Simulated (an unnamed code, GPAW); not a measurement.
# BaCa2As2 (model structure): optical spectrum from first principles

Wanted: where BaCa2As2 (model structure) starts to absorb, how strongly, and its refractive index. The structure is a model built here, which may or may not match a known phase. It was built so: All Mg replaced by Ca and P replaced by As in the P-3m1 structure of BaMg2P2. The cell is first relaxed with the unnamed code.

Program: GPAW 26.7.0. Level of theory: DFT, LDA, plane-wave PAW (GPAW data sets), scalar-relativistic, RPA, optical limit. Results are calculated unless marked as measured.

### 1. Set-up

The structure is trigonal, space group P-3m1 (No. 164). Conventional cell: a = 4.895 Å, b = 4.895 Å, c = 8.534 Å, α = 90.00°, β = 90.00°, γ = 120.00°. Nearest to Ba lie 6 As at 3.69 Å. Nearest to As lie 4 Ca at 2.93 to 2.95 Å and 3 Ba at 3.69 Å. Ca has 4 As at 2.93 to 2.95 Å nearest. All Mg replaced by Ca and P replaced by As in the P-3m1 structure of BaMg2P2. Farther neighbours are not listed.

As a file:

```cif
data_structure
_symmetry_space_group_name_H-M 'P-3m1'
_symmetry_Int_Tables_number 164
_cell_length_a 4.8948
_cell_length_b 4.8948
_cell_length_c 8.5342
_cell_angle_alpha 90.000
_cell_angle_beta 90.000
_cell_angle_gamma 120.000
_cell_volume 177.07
loop_
_atom_site_label
_atom_site_type_symbol
_atom_site_symmetry_multiplicity
_atom_site_Wyckoff_symbol
_atom_site_fract_x
_atom_site_fract_y
_atom_site_fract_z
_atom_site_occupancy
Ba1 Ba 1 a 0.00000 0.00000 0.00000 1
As1 As 2 d 0.33333 0.66667 0.27875 1
Ca1 Ca 2 d 0.33333 0.66667 0.62186 1
```

### 2. Relaxation

The structure was built or cut out here, so it is relaxed before any spectrum is computed.

This step: DFT, LDA, plane-wave PAW, default files, scalar-relativistic, relaxation (unnamed code).

Contents of input.yaml:

```yaml
crystal:
  lattice:
    - [4.8947606029, 0.0, 0.0]
    - [-2.4473803014, 4.2389870275, 0.0]
    - [0.0, 0.0, 8.53416457]
  atoms:
    - { symbol: Ba, position: [0.0, 0.0, 0.0] }
    - { symbol: As, position: [0.3333333333, 0.6666666667, 0.27875147] }
    - { symbol: As, position: [0.6666666667, 0.3333333333, 0.72124853] }
    - { symbol: Ca, position: [0.3333333333, 0.6666666667, 0.62186273] }
    - { symbol: Ca, position: [0.6666666667, 0.3333333333, 0.37813727] }
kpoints:
  mp_grid: { grid: [5, 5, 3] }
scf:
  occupations: { method: fermi_dirac, width: 0.05 }
hamiltonian:
  xc: lda
output:
  forces: true
  stress: true
relax:
  f_tol: 0.02
  max_steps: 50
  cell: {}
```

Started as:

```
$ dft run input.yaml --threads 1 --pin off --max-ram 4096MiB --backend cpu --events-out ev --progress --plain --runs-dir out
```

Numbers of over 12 decimals in the logs are rounded to 6 here.

The program printed:

```text
Engine: dft, x86_64-unknown-linux-gnu
Pseudopotentials: kind: paw
Pseudopotential: Ba, paw, valence charge 10, recommended cutoff 420 eV (normal), Ba.paw
Pseudopotential: As, paw, valence charge 15, recommended cutoff 420 eV (normal), As.paw
Pseudopotential: Ca, paw, valence charge 10, recommended cutoff 420 eV (normal), Ca.paw
Functional definition: SPW92
  exchange = slater_x
  correlation = pw_c
Crystal: 5 atoms, lattice volume = 177.074 Å³
Basis set: ecut = 420 eV, 3467 PW (Γ)
Bands: 36, of which v1, the nominal top of the filled ones, is band 30 counted from 1 (29 counted from 0)
Symmetry: 12 space group operations
Space group: P-3m1 (ITA 164), of the structure as read, at distance tolerance 5.6e-5 Å
k-points: 12 of 75
Non-local potential: Ba, projectors of the file, l = 0: 3, l = 1: 2, l = 2: 2, l = 3: 2
Non-local potential: As, projectors of the file, l = 0: 2, l = 1: 2, l = 2: 3, l = 3: 1
Non-local potential: Ca, projectors of the file, l = 0: 3, l = 1: 2, l = 2: 2
PAW form: soft (Blöchl's): semilocal exchange-correlation on the pseudo side does not see the compensation charge
PAW frozen core: Ba, regenerated for the run's functional, and the local potential with it (the file was generated under x = pbe(κ = 0.804, μ = 0.219515), c = pbe(β = 0.066725))
PAW frozen core: As, regenerated for the run's functional, and the local potential with it (the file was generated under x = pbe(κ = 0.804, μ = 0.219515), c = pbe(β = 0.066725))
PAW frozen core: Ca, regenerated for the run's functional, and the local potential with it (the file was generated under x = pbe(κ = 0.804, μ = 0.219515), c = pbe(β = 0.066725))
PAW one-centre angular grid: Ba, 194 points (default); XC on 64 Gauss nodes
PAW one-centre angular grid: As, 590 points (default); XC on 64 Gauss nodes
PAW one-centre angular grid: Ca, 110 points (default); XC on 64 Gauss nodes
Initial density: superposition of atomic densities (neutral atoms: chi_scale 0, normalization atom), corrected by the library's trained network
Initial wavefunctions: pseudopotential atomic-orbital guess
Functional: x = slater, c = lda
SCF iter   1: F=—  HF=-18877.746072 eV  |F-HF|=—  |Δ(HF+E_count)|=         —  Δρ=4.05e-3  dr2=2.25e-2  ethr=1.77e-3  ⟨swp⟩=8.9  Hψ=2104  notcnv=0
preconditioner: auto → Resta (q_TF=auto, 2.278 Å⁻¹)  ε∞=3.4  [insulator: Δε(μ)=1.413 eV  Ē_g=8.380 eV  σ=0.050 eV  W_gap=1.00  n_scr=36 (ndim 8)  ℏωp=13.1 eV  f_vac=0.030  D(μ)=0.00/eV (n_scr^D=0)  ε∞_Penn≈3.4]
SCF iter   2: F=—  HF=-18877.742304 eV  |F-HF|=—  |Δ(HF+E_count)|=   3.77e-3  Δρ=2.14e-3  dr2=6.25e-3  ethr=3.76e-5  ⟨swp⟩=3.3  Hψ=942  notcnv=0  defer=13
SCF iter   3: F=—  HF=-18877.741302 eV  |F-HF|=—  |Δ(HF+E_count)|=   1.00e-3  Δρ=4.20e-4  dr2=3.14e-4  ethr=1.04e-5  ⟨swp⟩=2.1  Hψ=544  notcnv=0  defer=13
SCF iter   4: F=—  HF=-18877.741275 eV  |F-HF|=—  |Δ(HF+E_count)|=   2.68e-5  Δρ=1.15e-4  dr2=3.61e-5  ethr=5.23e-7  ⟨swp⟩=2.0  Hψ=755  notcnv=0  defer=13
SCF iter   5: F=—  HF=-18877.741208 eV  |F-HF|=—  |Δ(HF+E_count)|=   6.76e-5  Δρ=4.60e-5  dr2=5.39e-6  ethr=6.01e-8  ⟨swp⟩=2.0  Hψ=759  notcnv=0  defer=13
SCF iter   6: F=—  HF=-18877.741209 eV  |F-HF|=—  |Δ(HF+E_count)|=   8.51e-7  Δρ=1.48e-5  dr2=5.20e-7  ethr=8.98e-9  ⟨swp⟩=2.3  Hψ=710  notcnv=0  defer=13
SCF iter   7: F=-18877.741209 eV  HF=-18877.741209 eV  |F-HF|=1.37e-8  |Δ(HF+E_count)|=   2.08e-7  Δρ=3.35e-6  dr2=5.80e-8  ethr=1.67e-10  ⟨swp⟩=4.2  Hψ=1564  notcnv=0
SCF 1 converged in 7 iterations: F = -18877.741209 eV  dr2 = 5.80e-8
  greatest PAW one-centre occupation: 0.999 electrons in one spin orbital (limit 2), on the As atom at site 2 (counted from 0), in its partial waves of l = 2
relax step   1: F+E_penalty+E_count = -18877.74120882 eV  Δ(F+E_penalty+E_count) = +0.000e0 eV  max|allowed force component| = 5.559e-1 eV/Å  Δτ_max = 0.0000 Å  P = -3.632 GPa  Ω = 177.074 Å³  (7 SCF iters, dr2 threshold 1.00e-7 eV, accepted)
Crystal: 5 atoms, lattice volume = 160.266 Å³
Basis set: ecut = 420 eV, 3105 PW (Γ)
Initial density: handed on by an earlier stage of this run
Initial wavefunctions: those handed on with the density
iter 1 solved again at ethr=2.40e-4 eV; its pass at ethr=3.10e-3 eV (dr2=1.44e-1 eV) is discarded
SCF iter   1: F=—  HF=-18878.238011 eV  |F-HF|=—  |Δ(HF+E_count)|=         —  Δρ=9.33e-3  dr2=1.44e-1  ethr=2.40e-4  ⟨swp⟩=1.1  Hψ=2475  notcnv=0
preconditioner: auto → Resta (q_TF=auto, 2.316 Å⁻¹)  ε∞=3.7  [insulator: Δε(μ)=1.371 eV  Ē_g=8.403 eV  σ=0.050 eV  W_gap=1.00  n_scr=34 (ndim 8)  ℏωp=13.8 eV  f_vac=0.011  D(μ)=0.00/eV (n_scr^D=0)  ε∞_Penn≈3.7]
SCF iter   2: F=—  HF=-18878.196479 eV  |F-HF|=—  |Δ(HF+E_count)|=   4.15e-2  Δρ=4.40e-3  dr2=2.61e-2  ethr=2.40e-4  ⟨swp⟩=3.2  Hψ=650  notcnv=0
SCF iter   3: F=—  HF=-18878.187839 eV  |F-HF|=—  |Δ(HF+E_count)|=   8.64e-3  Δρ=7.95e-4  dr2=1.42e-3  ethr=4.35e-5  ⟨swp⟩=2.1  Hψ=855  notcnv=0
SCF iter   4: F=—  HF=-18878.187689 eV  |F-HF|=—  |Δ(HF+E_count)|=   1.50e-4  Δρ=3.16e-4  dr2=2.71e-4  ethr=2.36e-6  ⟨swp⟩=2.0  Hψ=778  notcnv=0
SCF iter   5: F=—  HF=-18878.187630 eV  |F-HF|=—  |Δ(HF+E_count)|=   5.90e-5  Δρ=1.06e-4  dr2=4.85e-5  ethr=4.52e-7  ⟨swp⟩=2.0  Hψ=768  notcnv=0
SCF iter   6: F=—  HF=-18878.187625 eV  |F-HF|=—  |Δ(HF+E_count)|=   5.61e-6  Δρ=4.02e-5  dr2=5.70e-6  ethr=8.09e-8  ⟨swp⟩=2.0  Hψ=779  notcnv=0
SCF iter   7: F=-18878.187626 eV  HF=-18878.187626 eV  |F-HF|=5.58e-8  |Δ(HF+E_count)|=   8.72e-7  Δρ=1.39e-5  dr2=3.83e-7  ethr=8.33e-10  ⟨swp⟩=4.0  Hψ=2113  notcnv=0
SCF 2 converged in 7 iterations: F = -18878.187626 eV  dr2 = 3.83e-7
relax step   2: F+E_penalty+E_count = -18878.18762565 eV  Δ(F+E_penalty+E_count) = -4.464e-1 eV  max|allowed force component| = 1.851e-1 eV/Å  Δτ_max = 0.1461 Å  P = -1.371 GPa  Ω = 160.266 Å³  energy of the carried Pulay correction = +9.557e-4 eV  (7 SCF iters, dr2 threshold 5.00e-7 eV, accepted)
Crystal: 5 atoms, lattice volume = 151.486 Å³
Basis set: ecut = 420 eV, 2947 PW (Γ)
iter 1 solved again at ethr=1.08e-4 eV; its pass at ethr=3.10e-3 eV (dr2=6.48e-2 eV) is discarded
SCF iter   1: F=—  HF=-18878.264432 eV  |F-HF|=—  |Δ(HF+E_count)|=         —  Δρ=5.24e-3  dr2=6.55e-2  ethr=1.08e-4  ⟨swp⟩=2.0  Hψ=2529  notcnv=0
preconditioner: auto → Resta (q_TF=auto, 2.338 Å⁻¹)  ε∞=3.8  [insulator: Δε(μ)=1.373 eV  Ē_g=8.426 eV  σ=0.050 eV  W_gap=1.00  n_scr=34 (ndim 8)  ℏωp=14.2 eV  f_vac=0.015  D(μ)=0.00/eV (n_scr^D=0)  ε∞_Penn≈3.8]
SCF iter   2: F=—  HF=-18878.248766 eV  |F-HF|=—  |Δ(HF+E_count)|=   1.57e-2  Δρ=2.44e-3  dr2=8.38e-3  ethr=1.08e-4  ⟨swp⟩=3.0  Hψ=680  notcnv=0
SCF iter   3: F=—  HF=-18878.246467 eV  |F-HF|=—  |Δ(HF+E_count)|=   2.30e-3  Δρ=6.06e-4  dr2=5.37e-4  ethr=1.40e-5  ⟨swp⟩=2.0  Hψ=790  notcnv=0
SCF iter   4: F=—  HF=-18878.246460 eV  |F-HF|=—  |Δ(HF+E_count)|=   6.72e-6  Δρ=1.65e-4  dr2=6.44e-5  ethr=8.95e-7  ⟨swp⟩=2.0  Hψ=772  notcnv=0
SCF iter   5: F=—  HF=-18878.246408 eV  |F-HF|=—  |Δ(HF+E_count)|=   5.18e-5  Δρ=6.28e-5  dr2=1.07e-5  ethr=1.07e-7  ⟨swp⟩=2.0  Hψ=772  notcnv=0
SCF iter   6: F=—  HF=-18878.246406 eV  |F-HF|=—  |Δ(HF+E_count)|=   2.62e-6  Δρ=2.33e-5  dr2=1.59e-6  ethr=1.79e-8  ⟨swp⟩=2.0  Hψ=784  notcnv=0
SCF iter   7: F=-18878.246406 eV  HF=-18878.246406 eV  |F-HF|=3.96e-8  |Δ(HF+E_count)|=   1.61e-7  Δρ=8.41e-6  dr2=1.26e-7  ethr=8.33e-10  ⟨swp⟩=5.0  Hψ=1790  notcnv=0
SCF 3 converged in 7 iterations: F = -18878.246406 eV  dr2 = 1.26e-7
relax step   3: F+E_penalty+E_count = -18878.24640582 eV  Δ(F+E_penalty+E_count) = -5.878e-2 eV  max|allowed force component| = 4.850e-2 eV/Å  Δτ_max = 0.0697 Å  P = +0.656 GPa  Ω = 151.486 Å³  energy of the carried Pulay correction = +1.494e-3 eV  (7 SCF iters, dr2 threshold 5.00e-7 eV, accepted)
[...]
relax step   4: F+E_penalty+E_count = -18878.25154998 eV  Δ(F+E_penalty+E_count) = -5.144e-3 eV  max|allowed force component| = 4.044e-2 eV/Å  Δτ_max = 0.0080 Å  P = -0.137 GPa  Ω = 153.947 Å³  energy of the carried Pulay correction = +1.340e-3 eV  (5 SCF iters, dr2 threshold 5.00e-7 eV, accepted)
[...]
relax step   5: F+E_penalty+E_count = -18878.25212820 eV  Δ(F+E_penalty+E_count) = -5.782e-4 eV  max|allowed force component| = 6.308e-3 eV/Å  Δτ_max = 0.0066 Å  P = -0.019 GPa  Ω = 153.600 Å³  energy of the carried Pulay correction = +1.362e-3 eV  (5 SCF iters, dr2 threshold 1.34e-7 eV, accepted)
[...]
relax step   6: F+E_penalty+E_count = -18878.25216558 eV  Δ(F+E_penalty+E_count) = -3.738e-5 eV  max|allowed force component| = 4.810e-3 eV/Å  Δτ_max = 0.0014 Å  P = +0.006 GPa  Ω = 153.477 Å³  energy of the carried Pulay correction = +1.369e-3 eV  (5 SCF iters, dr2 threshold 8.91e-9 eV, accepted)
Initial wavefunctions: pseudopotential atomic-orbital guess (no wavefunctions were taken with the density)
iter 1 solved again at ethr=2.54e-7 eV; its pass at ethr=3.10e-3 eV (dr2=1.52e-4 eV) is discarded
SCF iter   1: F=—  HF=-18878.251220 eV  |F-HF|=—  |Δ(HF+E_count)|=         —  Δρ=5.75e-5  dr2=1.03e-6  ethr=2.54e-7  ⟨swp⟩=3.0  Hψ=3308  notcnv=0
preconditioner: auto → Resta (q_TF=auto, 2.333 Å⁻¹)  ε∞=3.8  [insulator: Δε(μ)=1.422 eV  Ē_g=8.398 eV  σ=0.050 eV  W_gap=1.00  n_scr=34 (ndim 8)  ℏωp=14.1 eV  f_vac=0.018  D(μ)=0.00/eV (n_scr^D=0)  ε∞_Penn≈3.8]
SCF iter   2: F=—  HF=-18878.251218 eV  |F-HF|=—  |Δ(HF+E_count)|=   2.00e-6  Δρ=3.50e-5  dr2=6.98e-7  ethr=1.71e-9  ⟨swp⟩=2.1  Hψ=787  notcnv=0
SCF iter   3: F=—  HF=-18878.251218 eV  |F-HF|=—  |Δ(HF+E_count)|=   7.56e-8  Δρ=1.32e-5  dr2=8.46e-8  ethr=1.16e-9  ⟨swp⟩=2.0  Hψ=528  notcnv=0
SCF iter   4: F=—  HF=-18878.251218 eV  |F-HF|=—  |Δ(HF+E_count)|=   4.29e-8  Δρ=1.91e-6  dr2=3.17e-9  ethr=1.41e-10  ⟨swp⟩=2.0  Hψ=560  notcnv=0
SCF iter   5: F=—  HF=-18878.251218 eV  |F-HF|=—  |Δ(HF+E_count)|=   1.34e-9  Δρ=2.60e-7  dr2=1.40e-10  ethr=5.28e-12  ⟨swp⟩=2.2  Hψ=710  notcnv=0
SCF iter   6: F=-18878.251218 eV  HF=-18878.251218 eV  |F-HF|=1.09e-11  |Δ(HF+E_count)|=  2.55e-11  Δρ=7.59e-8  dr2=1.98e-11  ethr=1.00e-12  ⟨swp⟩=4.8  Hψ=1599  notcnv=0
SCF 7 converged in 6 iterations: F = -18878.251218 eV  dr2 = 1.98e-11
relax step   7: F+E_penalty+E_count = -18878.25121751 eV  Δ(F+E_penalty+E_count) = +9.481e-4 eV  max|allowed force component| = 4.814e-3 eV/Å  Δτ_max = 0.0000 Å  P = +0.002 GPa  Ω = 153.477 Å³  stress off target by 3.12e-3 GPa  SCF on the basis re-selected at this cell (its energy is not comparable with the rows above)  (6 SCF iters)
basis re-selected at this cell: Δ(F+E_penalty+E_count) = +9.481e-4 eV, ΔP = -0.004 GPa vs the last step (what re-selecting the basis moved, of the pressure what is left beyond the Pulay correction that the steps carried, after the strain that the cell walked since its last selection, with what the two solves' SCF thresholds leave and, on support functions, any second-order correction that the steps lacked; it is no measure of the basis error at this ecutwfc). The dense FFT grid was sized anew with the basis: this SCF ran on 32×32×54 points, the steps before it on 36×36×60, so part of this shift can come from that change (see relax.cell in the input reference). [rest of the remark cut]
SCF converged after 6 iterations
Free energy (F): -18878.251218 eV
Harris-Foulkes:  -18878.251218 eV  (|F-HF|=1.09e-11)
Internal energy: -18878.251217 eV  (E = F + TS)
E sigma→0 (E₀):  -18878.251217 eV
Entropy (-TS):   -0.000000 eV (-0.000 meV/atom)
Fermi energy:    7.276628 eV
--- Per-component energies (eV) ---
  E_band       = -849.358027
  E_kinetic    = 936.075452
  E_local      = -6084.162542  (includes V_loc(G=0)·N_el)
  E_nonlocal   = -1136.219973
  E_hartree    = 2895.507981
  E_xc         = -597.833123
  E_vxc        = -638.421754  (∫ρ·V_xc dr)
  E_paw        = -10198.137687  (= ΣΔE_a)
  E_vpaw       = 282.354848  (= ΣTr[D̂ρ^β])
  E_aug_tail   = 0.000005  (compensation charges beyond the density's cutoff)
  E_ewald      = -4698.480637
  E_core_change = 4.999307  (= ΣΔE_core)
  E_smearing   = -0.000000  (= −TS)
  E_closure    = 0.000000  (closes the sum)
  Σ components = -18878.251218   (vs F -18878.251218, Δ=0.00e0)
--- Forces (eV/Å), atoms counted from 1 ---
  atom   1  Ba    -0.00000000    -0.00000000     0.00000000
  atom   2  As    -0.00000000     0.00000000     0.00405518
  atom   3  As     0.00000000    -0.00000000    -0.00405518
  atom   4  Ca    -0.00000000     0.00000000     0.00481434
  atom   5  Ca    -0.00000000    -0.00000000    -0.00481434
  max |Σ_I F_I| component: 5.61e-17 eV/Å
--- Stress (GPa, compression-positive) ---
        0.003124       0.000000      -0.000000
       -0.000000       0.003124      -0.000000
       -0.000000      -0.000000      -0.001462
  P = ⅓ Tr σ = 0.0016 GPa (0.016 kbar)
--- Relaxed structure (6 steps of the walk, 6 accepted, 1 SCFs on fresh bases) ---
  F+E_penalty+E_count = -18878.25121751 eV   max|allowed force component| = 4.814e-3 eV/Å   (the final SCF, on the basis selected at the relaxed cell)
  cell:  # Å, volume = 153.4770 Å³
    - [4.778573, -2.8182232550311544e-11, 0]
    - [-2.389286, 4.138365, 0]
    - [0, 0, 7.760977]
  atoms:
    - { symbol: Ba, position: [0, 0, 0] }
    - { symbol: As, position: [0.333333, 0.666667, 0.253781] }
    - { symbol: As, position: [0.666667, 0.333333, 0.746219] }
    - { symbol: Ca, position: [0.333333, 0.666667, 0.638089] }
    - { symbol: Ca, position: [0.666667, 0.333333, 0.361911] }
```

Elapsed: 20 s, on 1 thread of Intel Xeon Platinum 8488C (Sapphire Rapids), shared host; peak memory 0.48 GiB.

Relaxation path:

| step | energy less that of the first step (eV) | largest force component (eV/Å) | pressure (GPa) | volume (Å³) |
| --- | --- | --- | --- | --- |
| 1 | 0.0000 | 0.5559 | -3.63 | 177.07 |
| 2 | -0.4464 | 0.1851 | -1.37 | 160.27 |
| 3 | -0.5052 | 0.0485 | 0.66 | 151.49 |
| 4 | -0.5103 | 0.0404 | -0.14 | 153.95 |
| 5 | -0.5109 | 0.0063 | -0.02 | 153.60 |
| 6 | -0.5110 | 0.0048 | 0.01 | 153.48 |
| 7* | -0.5100 | 0.0048 | 0.00 | 153.48 |

Relaxation steps marked * repeat the geometry before them on a plane-wave basis chosen anew for their cell, so energy and pressure can jump there.

The run keeps the 12 symmetry operations that it works with, so distortions that break them were not tested.

| conventional cell, symmetrised | before | after | change |
| --- | --- | --- | --- |
| a (Å) | 4.895 | 4.779 | -2.4 % |
| b (Å) | 4.895 | 4.779 | -2.4 % |
| c (Å) | 8.534 | 7.761 | -9.1 % |
| volume (Å³/atom) | 35.41 | 30.70 | -13.3 % |

The atoms that moved most (Å, as changes of fractional coordinates times the final cell):

| atom | dx | dy | dz | length |
| --- | --- | --- | --- | --- |
| As2 | 0.000 | 0.000 | -0.194 | 0.194 |
| As3 | 0.000 | 0.000 | 0.194 | 0.194 |
| Ca4 | 0.000 | 0.000 | 0.126 | 0.126 |
| Ca5 | 0.000 | 0.000 | -0.126 | 0.126 |

The relaxed structure:

```xyz
5
Lattice="4.7786 0.0000 0.0000 -2.3893 4.1384 0.0000 0.0000 0.0000 7.7610" Properties=species:S:1:pos:R:3 pbc="T T T"
Ba    0.0000    0.0000    0.0000
As    0.0000    2.7589    1.9696
As    2.3893    1.3795    5.7914
Ca    0.0000    2.7589    4.9522
Ca    2.3893    1.3795    2.8088
```

The relaxation ends with a largest force component of 0.0048 eV/Å and a pressure of 0.00 GPa.

[end of part 1 of 3]

[Machine, clock and banner lines and Python warnings are left out of the logs.]

[Logs are printed without paths, hosts, clocks, repeated set-up lines and the standing remarks that a program may print on its own settings, such as how far it seeks lower states.]

[Hosts, paths, dates, database ids (printed as entryN), source tags and the programs' standing remarks are cut or masked in the printed files.]
